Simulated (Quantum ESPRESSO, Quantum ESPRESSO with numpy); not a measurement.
# Carriers in MoSe2, part 5 of 5

Aim: where do the bands of MoSe2 have their extrema, how heavy are electrons and holes, and what Seebeck coefficient follows?

Quantum ESPRESSO 7.5; DFT PBE, scalar-relativistic, plane waves, PseudoDojo norm-conserving pseudopotentials.

So far, gap (eV): step 7 (effective masses) 0.846.

The database entry behind the starting cell has ideal inner coordinates that were not refined, so it need not match the best structure at ambient conditions.

## (8) Transport from the interpolated bands

Boltzmann transport with one relaxation time: doping only moves the chemical potential, and τ drops out of the Seebeck and Hall coefficients.

This step: DFT PBE, scalar-relativistic, plane waves, PseudoDojo norm-conserving pseudopotentials (Quantum ESPRESSO with numpy post-processing).

This step gave:

```yaml
hole_density_of_states_mass_at_300_k: 1.02 m_e, all valleys
electron_density_of_states_mass_at_300_k: 2.97 m_e, all valleys; rough where light
gap_used: 0.8462 eV
```

Rigid bands, constant relaxation time; rows that the mesh does not resolve are left out; y agrees with x. Transport, by row, the first 40 of 48 rows:

```
T (K)  doping (cm^-3, + holes)  mu - E_VBM (eV)  S x (uV/K)  S z (uV/K)  sigma/tau x (1/(Ω m s))  sigma/tau z (1/(Ω m s))  kappa_e/tau x (W/(m K s))  kappa_e/tau z (W/(m K s))  S² sigma/tau x (W/(m K² s))  S² sigma/tau z (W/(m K² s))  R_H, B along z (cm³/C)  Lorenz number (1e-8 V²/K²)  conductivity mass (m_e)  minority/majority carriers  mean S with tau ~ 1/DOS (uV/K)
  300                 -1.00e21           0.9503       -86.1       -98.5                  4.38e19                  3.06e19                    2.59e14                    1.98e14                      3.25e11                      2.97e11                -0.00632                        2.02                    0.715                    2.80e-18                           -65.4
  300                 -3.00e20           0.8848      -171.8      -174.1                  1.39e19                  9.37e18                    7.46e13                    5.71e13                      4.10e11                      2.84e11                  -0.021                        1.85                    0.682                    1.20e-16                          -129.7
  300                 -1.00e20           0.8457      -258.1      -255.6                  4.67e18                  3.21e18                    2.51e13                    1.91e13                      3.11e11                      2.10e11                 -0.0625                        1.84                    0.674                    1.60e-15                          -197.6
  300                 -3.00e19           0.8104      -357.4      -353.8                  1.40e18                  9.73e17                    7.61e12                    5.74e12                      1.79e11                      1.22e11                  -0.207                        1.85                    0.671                    2.10e-14                          -289.3
  300                 -1.00e19           0.7808      -450.6      -446.8                  4.68e17                  3.25e17                    2.55e12                    1.91e12                      9.49e10                      6.49e10                  -0.621                        1.85                    0.671                    2.00e-13                          -380.2
  300                 -3.00e18           0.7493      -553.8      -549.9                  1.40e17                  9.77e16                    7.65e11                    5.74e11                      4.30e10                      2.95e10                   -2.07                        1.85                     0.67                    2.20e-12                          -482.7
  300                 -1.00e18           0.7207      -648.3      -644.4                  4.68e16                  3.26e16                    2.55e11                    1.91e11                      1.97e10                      1.35e10                   -6.21                        1.85                     0.67                    2.00e-11                            -577
  300                 -1.00e17           0.6611      -846.6      -842.8                  4.68e15                  3.26e15                    2.55e10                    1.91e10                       3.35e9                       2.31e9                   -62.1                        1.85                     0.67                     2.00e-9                          -775.2
  300                  1.00e17           0.1435       672.7       686.7                  3.75e15                  2.84e15                    1.95e10                    1.36e10                       1.70e9                       1.34e9                    62.5                        1.69                    0.819                     2.00e-9                           644.6
  300                  1.00e18           0.0836       474.5       488.2                  3.75e16                  2.84e16                    1.95e11                    1.36e11                       8.43e9                       6.77e9                    6.25                         1.7                    0.818                    2.00e-11                           446.3
  300                  3.00e18           0.0543       380.2       393.5                  1.12e17                  8.57e16                    5.90e11                    4.13e11                      1.63e10                      1.33e10                    2.08                        1.71                    0.817                    2.10e-12                             352
  300                  1.00e19           0.0202       277.9       289.4                  3.75e17                  2.91e17                    2.01e12                    1.41e12                      2.90e10                      2.43e10                   0.625                        1.74                    0.812                    1.70e-13                           249.5
  300                  3.00e19           -0.017         188       194.8                  1.12e18                  9.05e17                    6.37e12                    4.54e12                      3.97e10                      3.43e10                   0.209                        1.83                    0.804                    1.30e-14                           158.8
  300                  1.00e20          -0.0788       103.9        97.1                  3.71e18                  3.10e18                    2.39e13                    1.70e13                      4.00e10                      2.92e10                  0.0627                        2.05                    0.804                    3.70e-16                            71.4
  300                  3.00e20          -0.1789        59.6          38                  1.06e19                  6.98e18                    7.56e13                    5.35e13                      3.75e10                      1.01e10                  0.0211                        2.43                    0.904                    2.60e-18                            15.1
  300                  1.00e21          -0.3675        31.1          38                  3.26e19                  2.37e19                    2.35e14                    1.66e14                      3.15e10                      3.42e10                 0.00641                        2.38                    0.951                    5.20e-22                            22.1
  600                 -1.00e21           0.9292      -141.9      -162.2                  3.92e19                  3.02e19                    3.78e14                    3.42e14                      7.91e11                      7.95e11                -0.00646                        1.69                    0.778                     1.00e-9                          -109.2
  600                 -3.00e20           0.8412      -238.9      -255.4                  1.25e19                  9.18e18                    1.13e14                    1.01e14                      7.15e11                      5.99e11                 -0.0214                        1.59                    0.741                     1.90e-8                          -199.2
  600                 -1.00e20           0.7768      -331.4      -346.3                  4.24e18                  3.08e18                    3.75e13                    3.35e13                      4.66e11                      3.69e11                  -0.064                        1.56                    0.731                     1.90e-7                          -287.4
  600                 -3.00e19           0.7118      -434.4      -448.6                  1.28e18                  9.26e17                    1.12e13                    1.00e13                      2.41e11                      1.86e11                  -0.213                        1.56                    0.728                     2.30e-6                          -388.4
  600                 -1.00e19           0.6542      -528.8      -542.8                  4.27e17                  3.09e17                    3.76e12                    3.35e12                      1.19e11                      9.11e10                  -0.639                        1.56                    0.727                     2.10e-5                            -482
  600                 -3.00e18           0.5917      -632.1        -646                  1.28e17                  9.28e16                    1.17e12                    1.04e12                      5.12e10                      3.87e10                   -2.13                        1.62                    0.726                     2.30e-4                            -583
  600                 -1.00e18           0.5349      -723.7      -737.4                  4.29e16                  3.10e16                    5.28e11                    4.53e11                      2.25e10                      1.69e10                   -6.34                        2.15                    0.725                      0.0021                          -656.6
  600                 -1.00e17           0.4242      -703.4      -704.1                  5.68e15                  4.14e15                    1.20e12                    9.28e11                       2.81e9                       2.05e9                     -38                        35.7                        -                        0.15                            -2.1
  600                  1.00e17           0.3263       474.4       480.8                  5.06e15                  3.88e15                    1.34e12                    9.82e11                       1.14e9                       8.96e8                    30.6                        43.6                        -                        0.15                           659.9
  600                  1.00e18           0.2153       558.1       550.5                  3.67e16                  2.84e16                    5.97e11                    4.12e11                      1.14e10                       8.61e9                    6.23                        2.63                    0.832                      0.0021                           513.2
  600                  3.00e18           0.1579       467.7       459.8                  1.10e17                  8.48e16                    1.32e12                    8.94e11                      2.40e10                      1.79e10                     2.1                        1.94                    0.834                     2.30e-4                           419.3
  600                  1.00e19           0.0935       365.4       356.7                  3.65e17                  2.83e17                    4.25e12                    2.88e12                      4.88e10                      3.60e10                   0.629                        1.87                    0.835                     2.00e-5                           316.2
  600                  3.00e19           0.0304       273.6       263.1                  1.09e18                  8.44e17                    1.29e13                    8.86e12                      8.18e10                      5.84e10                    0.21                        1.91                    0.838                     1.90e-6                           223.2
  600                  1.00e20          -0.0532       180.4       165.5                  3.59e18                  2.72e18                    4.51e13                    3.20e13                      1.17e11                      7.44e10                  0.0631                        2.06                    0.854                     1.20e-7                           126.5
  600                  3.00e20          -0.1627       113.8       104.2                  1.04e19                  6.99e18                    1.40e14                    1.04e14                      1.34e11                      7.59e10                  0.0212                        2.31                    0.915                     4.60e-9                            60.6
  600                  1.00e21          -0.3599        65.1        65.1                  3.25e19                  2.30e19                    4.78e14                    2.78e14                      1.38e11                      9.75e10                 0.00639                        2.34                    0.961                    3.10e-11                            31.9
  900                 -1.00e21           0.8916      -178.3      -203.6                  3.40e19                  2.85e19                    4.12e14                    4.18e14                      1.08e12                      1.18e12                -0.00679                        1.43                    0.876                     1.20e-6                          -141.6
  900                 -3.00e20            0.778      -278.4      -302.2                  1.09e19                  8.72e18                    1.26e14                    1.26e14                      8.41e11                      7.96e11                 -0.0224                        1.38                    0.833                     1.70e-5                          -239.3
  900                 -1.00e20           0.6869      -371.8        -395                  3.68e18                  2.92e18                    4.30e13                    4.28e13                      5.09e11                      4.56e11                 -0.0671                        1.39                    0.822                     1.70e-4                          -330.4
  900                 -3.00e19           0.5915      -472.8      -495.8                  1.12e18                  8.82e17                    1.60e13                    1.51e13                      2.49e11                      2.17e11                  -0.222                        1.68                    0.817                      0.0019                          -418.1
  900                 -1.00e19           0.5069      -547.2      -571.3                  3.83e17                  3.03e17                    1.41e13                    1.16e13                      1.15e11                      9.88e10                  -0.629                        4.14                    0.804                       0.017                          -396.8
  900                 -3.00e18            0.424      -499.3        -531                  1.48e17                  1.16e17                    2.71e13                    2.07e13                      3.68e10                      3.26e10                    -1.3                        20.3                        -                        0.14                              -1
  900                 -1.00e18           0.3771      -292.1      -332.6                  1.03e17                  7.99e16                    3.75e13                    2.87e13                       8.82e9                       8.84e9                  -0.976                        40.2                        -                        0.48                           281.6
  900                 -1.00e17           0.3513      -110.6      -153.2                  9.60e16                  7.34e16                    4.03e13                    3.11e13                       1.18e9                       1.72e9                  -0.281                        46.8                        -                        0.93                           373.3
```

Mean of the diagonal. Table of Seebeck coefficient by p-type doping:

```
p-type doping (cm^-3)  300 K (μV/K)  600 K (μV/K)  900 K (μV/K)
               1.0e17           677           476         -80.5
               1.0e18           479           556           107
               3.0e18           385           465           333
               1.0e19           282           362           397
               3.0e19           190           270           326
               1.0e20           102           176           232
               3.0e20          52.4           111           157
               1.0e21          33.4          65.1          95.1
```

The density of states has structure finer than the step of the table below, so its rows give means over 0.1 eV, whole bins alone (the curve runs from -1.5 to 2.34 eV). Peaks (eV: height): -1.32: 10.4, 1.40: 12.0, 1.72: 13.2, 1.98: 8.26, 2.16: 9.68.

Density of states against energy, zero at the valence-band maximum; means over each step:

```
energy (eV)  density of states (states/eV/cell)
       -1.4                                5.27
       -1.3                                8.46
       -1.2                                6.79
       -1.1                                5.55
       -1.0                                4.51
       -0.9                                3.86
       -0.8                                2.90
       -0.7                                2.46
       -0.6                                1.43
       -0.5                               0.769
       -0.4                               0.550
       -0.3                               0.489
       -0.2                               0.358
       -0.1                               0.201
        0.0                              0.0623
        0.1                                   0
        0.2                                   0
        0.3                                   0
        0.4                                   0
        0.5                                   0
        0.6                                   0
        0.7                                   0
        0.8                              0.0234
        0.9                                1.10
        1.0                                2.01
        1.1                                2.99
        1.2                                4.39
        1.3                                5.12
        1.4                                9.02
        1.5                                5.57
        1.6                                6.16
        1.7                                10.1
        1.8                                8.92
        1.9                                6.77
        2.0                                6.73
        2.1                                6.54
        2.2                                8.06
```

The hot, lightly doped rows show conduction by both carriers. Its onset is set by the gap, which a semilocal level does not get right.

Settings: bands on 18×18×4 points, 759 star functions (5 a point), sums on 120×120×24; no shift of the gap.

The thermal density-of-states mass of electrons, 3.0 mₑ, differs from 2.0 mₑ from the curvature and the valley count: further valleys within a few kT add their states.

## (9) Results

```yaml
gap: 0.846 eV, indirect
valence_band_maximum: Γ
conduction_band_minimum: Γ–K at 0.55
electron_masses_m: 0.49, 0.557, 0.821
electron_valleys: 6
hole_masses_m: 0.756, 0.756, 1.29
seebeck_coefficient_at_300_k_n_type_1e19_cm_minus3_x_y_z: -451, -451, -447 µV/K
seebeck_coefficient_at_300_k_p_type_1e19_cm_minus3_x_y_z: 278, 278, 289 µV/K
```

In words: MoSe2 has an indirect gap of 0.85 eV at this level, from Γ to Γ–K at 0.55, with conductivity masses of 0.59 mₑ (from the curvature) for electrons and 0.88 mₑ for holes. The conduction valley is anisotropic: its heaviest mass is 1.7 times its lightest. A second conduction valley lies only 0.037 eV higher, within a few kT at 300 K, so it holds a share of the electrons that grows with its mass, and the mass of the lowest valley alone does not describe them. At 1e20 cm⁻³ and 300 K the power factor over τ is larger for electrons, by a factor of 7.6; equal relaxation times are assumed, which favours heavy bands. At low doping and high temperature, carriers excited across this gap cut the Seebeck coefficient and raise the Lorenz number. Between 1e17 and 1e18 cm⁻³ the Seebeck coefficient of holes falls by 198 µV/K, the (k/e) ln 10 = 198 µV/K a decade of a non-degenerate gas. Semilocal functionals usually give gaps that are too small, and light masses that are too light along with them. Spin–orbit coupling is left out, which can shift and split bands of the heavier elements.

Comparison with the measured values:

| quantity | measured | PBE PseudoDojo norm-conserving, Quantum ESPRESSO |
| --- | --- | --- |
| band gap (least gap) (eV) | 1.16 | 0.85 (-0.31 eV) |

Measured values from arxiv:2208.02505 (2022).

How well it matches: The band gap is off by -0.31 eV: fair agreement. Local and semilocal functionals usually give gaps below the measured ones. An optical gap can lie under the band gap by the exciton's binding. Zero-point and thermal motion shift the measured gap.

Measured cost of this study's runs, whether or not they are used above (Quantum ESPRESSO's pw.x, PBE, MoSe2, 6 atoms, cutoff 86 Ry), all on 4 MPI ranks of AMD EPYC (Zen 3), shared host:

| run | k-mesh | dense mesh | runs | wall time |
| --- | --- | --- | --- | --- |
| SCF | 6×6×2 | – | 1 | 83 s |
| SCF | 9×9×2 | – | 1 | 4.3 min |
| states at fixed density | 18×18×4 | 18×18×4 | 1 | 6.1 min |
| bands at fixed density | – | – | 3 | 65 s to 11 min each |

Each time is that of one step. Some steps read the files of earlier runs, which need not all be listed here.

[Launcher and loader lines and one remark on files are left out of these logs.]

[Logs are printed without paths, hosts, clocks, repeated set-up lines and the standing remarks that a program may print on its own settings, such as how far it seeks lower states.]

[Hosts, paths, dates, database ids (printed as entryN), source tags and the programs' standing remarks are cut or masked in the printed files.]
